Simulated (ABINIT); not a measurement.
# Au (Gold): phonons and their coupling to the electrons, part 5 of 5

Wanted: the coupling constant λ of Au (Gold) at ambient pressure.

ABINIT 10.8.3; DFT PBEsol, scalar-relativistic, plane waves, PseudoDojo norm-conserving pseudopotentials.

So far, electron-phonon coupling constant: step 10 (electron-phonon sums) 0.162. Also logarithmic mean frequency weighted by the coupling (K): step 10 118. The relaxed cell has a = 4.080 Å (conventional setting).

The database entry behind the starting cell differs from later determinations by our own check (0.1 to 0.3 % short, probably kX units), so it need not match the best structure at ambient conditions.

## Step 11: Electron-phonon sums

The same sum with Gaussians of 0.14 eV shows how far λ hangs on the way of summing.

File eph.abi:

```
# electron-phonon driver
optdriver 7
eph_task 1
getwfk_filepath "nscfo_WFK"
getddb_filepath "all_DDB"
getdvdb_filepath "all_DVDB"
ddb_ngqpt 4 4 4
eph_intmeth 1
eph_fsmear 0.005
eph_fsewin 0.15
symdynmat 0
dipdip 0
dipquad 0
quadquad 0
ph_ngqpt 12 12 12
ph_nqshift 1
ph_qshift 0.0 0.0 0.0
ph_intmeth 1
ph_smear 3.0 meV
ph_ndivsm 8
ph_nqpath 3
ph_qpath 
    0.0 0.0 0.0
    0.5 0.0 0.5
    0.625 0.25 0.625
prtphdos 0

# basis, mesh and filling
ecut 32.0
ngkpt 24 24 24
nshiftk 1
shiftk 0.0 0.0 0.0
istwfk *1
occopt 7
tsmear 0.01
nband 16
nstep 100
diemac 1000000.0
prtebands 0
prtgsr 0

# cell and atoms
acell 5.452298281 5.452298281 5.452298281
rprim 
    0.0 0.7071067812 0.7071067812
    0.7071067812 0.0 0.7071067812
    0.7071067812 0.7071067812 0.0
ntypat 1
znucl 79
natom 1
typat 1
xred 
    0.0 0.0 0.0
pp_dirpath "./pseudo"
pseudos "Au.upf"
```

Started as:

```sh
> OMP_NUM_THREADS=1 mpirun -n 8 abinit eph.abi > eph.log
```

eph.abo, the main output file:

```text
[banners, grids, parts of the stress and lines that vanish by symmetry left out]
- input  file    -> eph.abi
- output file    -> eph.abo
- root for input  files -> ephi
- root for output files -> epho

 Symmetries : space group Fm -3 m (#225); Bravais cF (face-center cubic)
================================================================================
 Values of the parameters that define the memory need of the present run
     intxc =       0    ionmov =       0      iscf =       7    lmnmax =       7
     lnmax =       7     mgfft =      30  mpssoang =       4    mqgrid =    3001
     natom =       1  nloc_mem =       1    nspden =       1   nspinor =       1
    nsppol =       1      nsym =      48    n1xccc =    2501    ntypat =       1
    occopt =       7   xclevel =       2
-    mband =          16        mffmem =           1         mkmem =          52
       mpw =        1006          nfft =       27000          nkpt =         413
================================================================================
================================================================================

--------------------------------------------------------------------------------
------------- Echo of variables that govern the present computation ------------
--------------------------------------------------------------------------------
-
- outvars: echo of selected default values
-   iomode0 =  0 , fftalg0 =312 , wfoptalg0 =  0
-
- outvars: echo of global parameters not present in the input file
-  max_nthreads =    1
-
 -outvars: echo values of preprocessed input variables --------
            acell      5.4522982810E+00  5.4522982810E+00  5.4522982810E+00 Bohr
              amu      1.96966540E+02
        ddb_ngqpt        4    4    4
           dipdip           0
          dipquad           0
             ecut      3.20000000E+01 Hartree
       eph_fsewin      1.50000000E-01 Hartree
       eph_fsmear      5.00000000E-03 Hartree
      eph_intmeth           1
-          fftalg         312
           istwfk        1    0    0    0    0    0    0    0    0    0
                         0    0    1    0    0    0    0    0    0    0
                         0    0    0    0    0    0    0    0    0    0
                         0    0    0    0    0    0    0    0    0    0
                         0    0    0    0    0    0    0    0    0    0
                       outvar_i_n : Printing only first  50 k-points.
              ixc     -116133
              kpt      0.00000000E+00  0.00000000E+00  0.00000000E+00
                       4.16666667E-02  0.00000000E+00  0.00000000E+00
                       8.33333333E-02  0.00000000E+00  0.00000000E+00
                       1.25000000E-01  0.00000000E+00  0.00000000E+00
                       [...]
                       outvar_i_n : Printing only first  50 k-points.
         kptrlatt       24    0    0      0   24    0      0    0   24
          kptrlen      1.30855159E+02
P           mkmem          52
            natom           1
            nband          16
            ngfft          30      30      30
             nkpt         413
            nstep         100
             nsym          48
           ntypat           1
              occ      2.000000  2.000000  2.000000  2.000000  2.000000  2.000000
                       2.000000  2.000000  2.000000  1.000000  0.000000  0.000000
                       0.000000  0.000000  0.000000  0.000000
                       2.000000  2.000000  2.000000  2.000000  2.000000  2.000000
                       [...]
                       prtocc : prtvol=0, do not print more k-points.
           occopt           7
        optdriver           7
       ph_intmeth        1
        ph_ndivsm           8
         ph_ngqpt       12   12   12
        ph_nqpath           3
         ph_smear      1.10247967E-04 Hartree
        prtebands           0
           prtgsr           0
         prtphdos           0
         quadquad           0
            rprim      0.0000000000E+00  7.0710678120E-01  7.0710678120E-01
                       7.0710678120E-01  0.0000000000E+00  7.0710678120E-01
                       7.0710678120E-01  7.0710678120E-01  0.0000000000E+00
          spgroup         225
        symdynmat        0
           symrel      1  0  0   0  1  0   0  0  1      -1  0  0   0 -1  0   0  0 -1
                       0 -1  1   0 -1  0   1 -1  0       0  1 -1   0  1  0  -1  1  0
                      -1  0  0  -1  0  1  -1  1  0       1  0  0   1  0 -1   1 -1  0
                       0  1 -1   1  0 -1   0  0 -1       0 -1  1  -1  0  1   0  0  1
                       [...]
            typat      1
              wtk        0.00007    0.00058    0.00058    0.00058    0.00058    0.00058
                         0.00058    0.00058    0.00058    0.00058    0.00058    0.00058
                         0.00029    0.00043    0.00174    0.00174    0.00174    0.00174
                         0.00174    0.00174    0.00174    0.00174    0.00174    0.00174
                       [...]
                       outvars : Printing only first  50 k-points.
            znucl       79.00000

================================================================================

 chkinp: Checking input parameters for consistency.

================================================================================
== DATASET  1 ==================================================================
-   mpi_nproc: 8, omp_nthreads: 1 (-1 if OMP is not activated)

--- !DatasetInfo
iteration_state: {dtset: 1, }
dimensions: {natom: 1, nkpt: 413, mband: 16, nsppol: 1, nspinor: 1, nspden: 1, mpw: 1006, }
cutoff_energies: {ecut:  32.0, pawecutdg:  -1.0, }
electrons: {nelect:   1.90000000E+01, charge:   0.00000000E+00, occopt:   7.00000000E+00, tsmear:   1.00000000E-02, }
meta: {optdriver: 7, eph_task: 1, }
...

 mkfilename: getwfk from: nscfo_WFK

 mkfilename: getddb from: all_DDB

 mkfilename: getdvdb from: all_DVDB

- Reading GS states from WFK file: nscfo_WFK
- Reading DDB from file: all_DDB
- Reading DVDB from file: all_DVDB

  ==== Info on the Cryst% object ====
 Real(R)+Recip(G) space primitive vectors, cartesian coordinates (Bohr,Bohr^-1):
 R(1)=  0.0000000  3.8553571  3.8553571  G(1)= -0.1296897  0.1296897  0.1296897
 R(2)=  3.8553571  0.0000000  3.8553571  G(2)=  0.1296897 -0.1296897  0.1296897
 R(3)=  3.8553571  3.8553571  0.0000000  G(3)=  0.1296897  0.1296897 -0.1296897
 Unit cell volume ucvol=  1.1461035E+02 bohr^3
 Angles (23,13,12)=  6.00000000E+01  6.00000000E+01  6.00000000E+01 degrees
 Time-reversal symmetry is present
 Reduced atomic positions [iatom, xred, symbol]:
    1)    0.0000000  0.0000000  0.0000000  Au

 DDB file with 8 blocks has been read.
- Cannot find dielectric tensor and Born effective charges in DDB file: all_DDB
 Values initialized with zeros.
- Cannot find quadrupole tensor in DDB file: all_DDB
 Values initialized with zeros.
       Homogeneous q point set in the B.Z.
 Grid q points  :       64
  1)   0.00000000E+00  0.00000000E+00  0.00000000E+00
  2)   2.50000000E-01  0.00000000E+00  0.00000000E+00
  3)   5.00000000E-01  0.00000000E+00  0.00000000E+00
  4)  -2.50000000E-01  0.00000000E+00  0.00000000E+00
  5)   0.00000000E+00  2.50000000E-01  0.00000000E+00
  6)   2.50000000E-01  2.50000000E-01  0.00000000E+00
  7)   5.00000000E-01  2.50000000E-01  0.00000000E+00
  8)  -2.50000000E-01  2.50000000E-01  0.00000000E+00
  9)   0.00000000E+00  5.00000000E-01  0.00000000E+00
 10)   2.50000000E-01  5.00000000E-01  0.00000000E+00
 11)   5.00000000E-01  5.00000000E-01  0.00000000E+00
 12)  -2.50000000E-01  5.00000000E-01  0.00000000E+00
 13)   0.00000000E+00 -2.50000000E-01  0.00000000E+00
 14)   2.50000000E-01 -2.50000000E-01  0.00000000E+00
[...]
58)   2.50000000E-01  5.00000000E-01 -2.50000000E-01
 59)   5.00000000E-01  5.00000000E-01 -2.50000000E-01
 60)  -2.50000000E-01  5.00000000E-01 -2.50000000E-01
 61)   0.00000000E+00 -2.50000000E-01 -2.50000000E-01
 62)   2.50000000E-01 -2.50000000E-01 -2.50000000E-01
 63)   5.00000000E-01 -2.50000000E-01 -2.50000000E-01
 64)  -2.50000000E-01 -2.50000000E-01 -2.50000000E-01

 The interatomic forces have been obtained

--- Pseudopotential description ------------------------------------------------
- pspini: atom type   1  psp file is ./pseudo/Au.upf

   6.12166457E+02                                ecore*ucvol(ha*bohr**3)
--------------------------------------------------------------------------------

 Linear tetrahedron method.
 Mesh step:  10.0 (meV) with npts: 14715
 From emin: ***** to emax:  45.1 (eV)
 Number of k-points in the IBZ: 413
 Fermi level:   1.29768720E+01 (eV)
 Total electron DOS at Fermi level in states/eV:   2.85408623E-01
 Total number of electrons at eF:   19.0

- Writing electron DOS to file: epho_EDOS

 ==== Fermi surface info ====
 FS integration done with gaussian method and broadening:  0.1 (meV)
 Total number of k-points in the full mesh: 13824
 For spin: 1
    Number of BZ k-points close to the Fermi surface: 13824 [100.0 %]
    Maximum number of bands crossing the Fermi level: 5
    min band: 7
    Max band: 11

 q-point =    0.000000E+00    0.000000E+00    0.000000E+00
 Mode number    Frequency (Ha)  Linewidth (Ha)  Lambda(q,n)
    1        0.000000E+00    0.000000E+00    0.000000E+00
    2        0.000000E+00    0.000000E+00    0.000000E+00
    3        0.000000E+00    0.000000E+00    0.000000E+00

 q-point =    2.500000E-01    0.000000E+00    0.000000E+00
 Mode number    Frequency (Ha)  Linewidth (Ha)  Lambda(q,n)
    1        1.717570E-04    2.771819E-08    3.850953E-02
    2        1.717570E-04    2.771823E-08    3.850958E-02
    3        4.802562E-04    2.023098E-07    3.595036E-02

 q-point =    5.000000E-01    0.000000E+00    0.000000E+00
 Mode number    Frequency (Ha)  Linewidth (Ha)  Lambda(q,n)
    1        2.725878E-04    2.327125E-07    1.283628E-01
    2        2.725878E-04    2.327126E-07    1.283629E-01
    3        7.017500E-04    6.660795E-07    5.543621E-02

 q-point =    2.500000E-01    2.500000E-01    0.000000E+00
 Mode number    Frequency (Ha)  Linewidth (Ha)  Lambda(q,n)
    1        2.542157E-04    1.057609E-07    6.707380E-02
    2        2.542157E-04    1.057609E-07    6.707380E-02
    3        5.013648E-04    2.394119E-07    3.903646E-02

 q-point =    5.000000E-01    2.500000E-01    0.000000E+00
 Mode number    Frequency (Ha)  Linewidth (Ha)  Lambda(q,n)
    1        3.221328E-04    2.514567E-07    9.931747E-02
[...]
q-point =   -2.500000E-01    2.500000E-01    0.000000E+00
 Mode number    Frequency (Ha)  Linewidth (Ha)  Lambda(q,n)
[...]
3        5.861291E-04    5.034542E-07    6.006284E-02

 q-point =    5.000000E-01    5.000000E-01    0.000000E+00
 Mode number    Frequency (Ha)  Linewidth (Ha)  Lambda(q,n)
    1        3.921033E-04    2.989465E-07    7.969386E-02
    2        3.921033E-04    2.989465E-07    7.969386E-02
    3        6.806173E-04    1.505061E-08    1.331621E-03

 q-point =   -2.500000E-01    5.000000E-01    2.500000E-01
 Mode number    Frequency (Ha)  Linewidth (Ha)  Lambda(q,n)
    1        3.825108E-04    1.209414E-07    3.387818E-02
    2        5.368579E-04    1.226008E-07    1.743440E-02
    3        5.368579E-04    1.226008E-07    1.743440E-02

 lambda=   0.1884

== END DATASET(S) ==============================================================
================================================================================

 -outvars: echo values of variables after computation
            acell      5.4522982810E+00  5.4522982810E+00  5.4522982810E+00 Bohr
           etotal      0.0000000000E+00
            fcart      0.0000000000E+00  0.0000000000E+00  0.0000000000E+00
           strten      0.0000000000E+00  0.0000000000E+00  0.0000000000E+00
================================================================================
```

Elapsed: 2 min, on 8 MPI ranks of Arm Neoverse V1, shared host; 16 min of CPU time.

Read from the output:

| Property | Result |
| --- | --- |
| electron-phonon coupling constant | 0.1884 |
| logarithmic mean frequency weighted by the coupling | 113.9 K |

Couplings of single modes at the solved wavevectors; frequencies and widths converted from Hartree. Mode couplings:

| q (fractions) | mode | frequency (cm⁻¹) | lambda | linewidth (GHz) |
| --- | --- | --- | --- | --- |
| 0.25 0 0 | 1 | 37.7 | 0.0385 | 0.18 |
| 0.25 0 0 | 2 | 37.7 | 0.0385 | 0.18 |
| 0.25 0 0 | 3 | 105.4 | 0.036 | 1.33 |
| 0.5 0 0 | 1 | 59.8 | 0.1284 | 1.53 |
| 0.5 0 0 | 2 | 59.8 | 0.1284 | 1.53 |
| 0.5 0 0 | 3 | 154 | 0.0554 | 4.38 |
| 0.25 0.25 0 | 1 | 55.8 | 0.0671 | 0.7 |
| 0.25 0.25 0 | 2 | 55.8 | 0.0671 | 0.7 |
| 0.25 0.25 0 | 3 | 110 | 0.039 | 1.58 |
| 0.5 0.25 0 | 1 | 70.7 | 0.0993 | 1.65 |
| 0.5 0.25 0 | 2 | 87 | 0.1198 | 3.02 |
| 0.5 0.25 0 | 3 | 138 | 0.0189 | 1.2 |
| -0.25 0.25 0 | 1 | 55.3 | 0.0329 | 0.34 |
| -0.25 0.25 0 | 2 | 88 | 0.0951 | 2.46 |
| -0.25 0.25 0 | 3 | 128.6 | 0.0601 | 3.31 |
| 0.5 0.5 0 | 1 | 86.1 | 0.0797 | 1.97 |
| 0.5 0.5 0 | 2 | 86.1 | 0.0797 | 1.97 |
| 0.5 0.5 0 | 3 | 149.4 | 0.0013 | 0.1 |
| -0.25 0.5 0.25 | 1 | 84 | 0.0339 | 0.8 |
| -0.25 0.5 0.25 | 2 | 117.8 | 0.0174 | 0.81 |
| -0.25 0.5 0.25 | 3 | 117.8 | 0.0174 | 0.81 |

ω_log is not in the output file: it is worked out here from the mode couplings with the weights of the stars. The run also writes an interpolated α²F; it is smeared by 3 meV, which distorts soft spectra, and is not used here.

λ sums to 0.19 on the q mesh, where the acoustic modes at Γ count as zero, against 0.16 by tetrahedra; the strongest single coupling, 0.13, is that of mode 1 at q = (0.5 0 0).

## Step 12: Coupling on the Fermi surface

The same sum with Gaussians of 0.27 eV shows how far λ hangs on the way of summing.

eph.abi: that of step 11 with these lines changed.

```diff
@@ -8,3 +8,3 @@
 eph_intmeth 1
-eph_fsmear 0.005
+eph_fsmear 0.01
 eph_fsewin 0.15
```

eph.abo, the main output file:

```text
[banners, grids, parts of the stress and lines that vanish by symmetry left out]
- input  file    -> eph.abi
- output file    -> eph.abo
- root for input  files -> ephi
[...]
Symmetries : space group Fm -3 m (#225); Bravais cF (face-center cubic)
[...]
mpw =        1006          nfft =       27000          nkpt =         413
[...]
== DATASET  1 ==================================================================
[...]
cutoff_energies: {ecut:  32.0, pawecutdg:  -1.0, }
[...]
Total number of k-points in the full mesh: 13824
[...]
lambda=   0.1837
[...]
fcart      0.0000000000E+00  0.0000000000E+00  0.0000000000E+00
           strten      0.0000000000E+00  0.0000000000E+00  0.0000000000E+00
================================================================================

[key lines of the parts left out:]
Fermi level:   1.29768720E+01 (eV)
```

The job ended after 2 min (8 MPI ranks).

Numbers from this step:

| Quantity | Value |
| --- | --- |
| electron-phonon coupling constant | 0.1837 |
| logarithmic mean frequency weighted by the coupling | 111.5 K |

Couplings of single modes at the solved wavevectors; frequencies and widths converted from Hartree. Mode couplings:

```csv
q (fractions),mode,frequency (cm⁻¹),lambda,linewidth (GHz)
0.25 0 0,1,37.7,0.0689,0.33
0.25 0 0,2,37.7,0.0689,0.33
0.25 0 0,3,105.4,0.0394,1.46
0.5 0 0,1,59.8,0.0516,0.62
0.5 0 0,2,59.8,0.0516,0.62
0.5 0 0,3,154,0.0297,2.35
0.25 0.25 0,1,55.8,0.0554,0.57
0.25 0.25 0,2,55.8,0.0554,0.57
0.25 0.25 0,3,110,0.0384,1.55
0.5 0.25 0,1,70.7,0.1014,1.69
0.5 0.25 0,2,87,0.0902,2.28
0.5 0.25 0,3,138,0.0205,1.3
-0.25 0.25 0,1,55.3,0.0531,0.54
-0.25 0.25 0,2,88,0.0857,2.21
-0.25 0.25 0,3,128.6,0.0435,2.4
0.5 0.5 0,1,86.1,0.0634,1.57
0.5 0.5 0,2,86.1,0.0634,1.57
0.5 0.5 0,3,149.4,0.0248,1.84
-0.25 0.5 0.25,1,84,0.1064,2.5
-0.25 0.5 0.25,2,117.8,0.0454,2.1
-0.25 0.5 0.25,3,117.8,0.0454,2.1
```

ω_log is not in the output file: it is worked out here from the mode couplings with the weights of the stars. The run also writes an interpolated α²F; it is smeared by 3 meV, which distorts soft spectra, and is not used here.

λ sums to 0.18 on the q mesh, where the acoustic modes at Γ count as zero, against 0.16 by tetrahedra; the strongest single coupling, 0.11, is that of mode 1 at q = (-0.25 0.5 0.25).

## Step 13: The ways of summing compared

On a dense enough mesh, tetrahedra and narrow Gaussians give the same coupling.

λ by way of summing:

| Fermi-surface sums | lambda (q mesh) | ω_log (K) | CPU time (s) |
| --- | --- | --- | --- |
| tetrahedra | 0.1617 | 118.2 | 312.7 |
| Gaussian 0.005 Ha | 0.1884 | 113.9 | 957.2 |
| Gaussian 0.01 Ha | 0.1837 | 111.5 | 954.3 |

An estimate of Tc was made after this but is left out, as negligible.

On the q mesh λ spans 0.16 to 0.19, the two Gaussian sums agreeing with each other and not with the tetrahedra, so it is not settled.

## Step 14: Results

```json
{"space group after relaxation": "Fm-3m", "volume per atom": "17.0 Å³", "q mesh": "4×4×4", "lowest mode on the q mesh (acoustic ones at the zone centre apart)": "37.7 cm⁻¹", "zero-point energy per atom": "16.6 meV", "heat capacity at 300 K": "24.5 J/(mol atoms K)", "vibrational entropy at 300 K": "48.3 J/(mol atoms K)", "electron-phonon coupling constant": "0.162", "logarithmic mean frequency weighted by the coupling": "118.2 K", "density of states at the Fermi level": "0.285 states/eV/cell", "imaginary modes on the q mesh": "none"}
```

**Reading.** These meshes don't fix the electron-phonon coupling of Au (Gold): λ on the q mesh runs from 0.16 to 0.19 with the way of summing, weak coupling throughout. Au (Gold) is dynamically stable on the 4×4×4 mesh; its spectrum reaches 154 cm⁻¹. The base run prints -1.6 GPa, mostly the error of a finite basis; the relaxation, with a smoothed and higher cutoff, had brought the cell to rest. An error of this size shows a cutoff that is short for these files. These are harmonic frequencies at zero temperature: anharmonic shifts and linewidths and thermal expansion are left out. Spin-orbit coupling is left out, which can matter for the heavy elements here. In a metal the frequencies hang on the k mesh and the smearing, most of all near Kohn anomalies.

[Host names and launcher messages were left out of these logs when they were recorded.]

[Logs are printed without paths, hosts, clocks, repeated set-up lines and the standing remarks that a program may print on its own settings, such as how far it seeks lower states.]

[Hosts, paths, dates, database ids (printed as entryN), source tags and the programs' standing remarks are cut or masked in the printed files.]
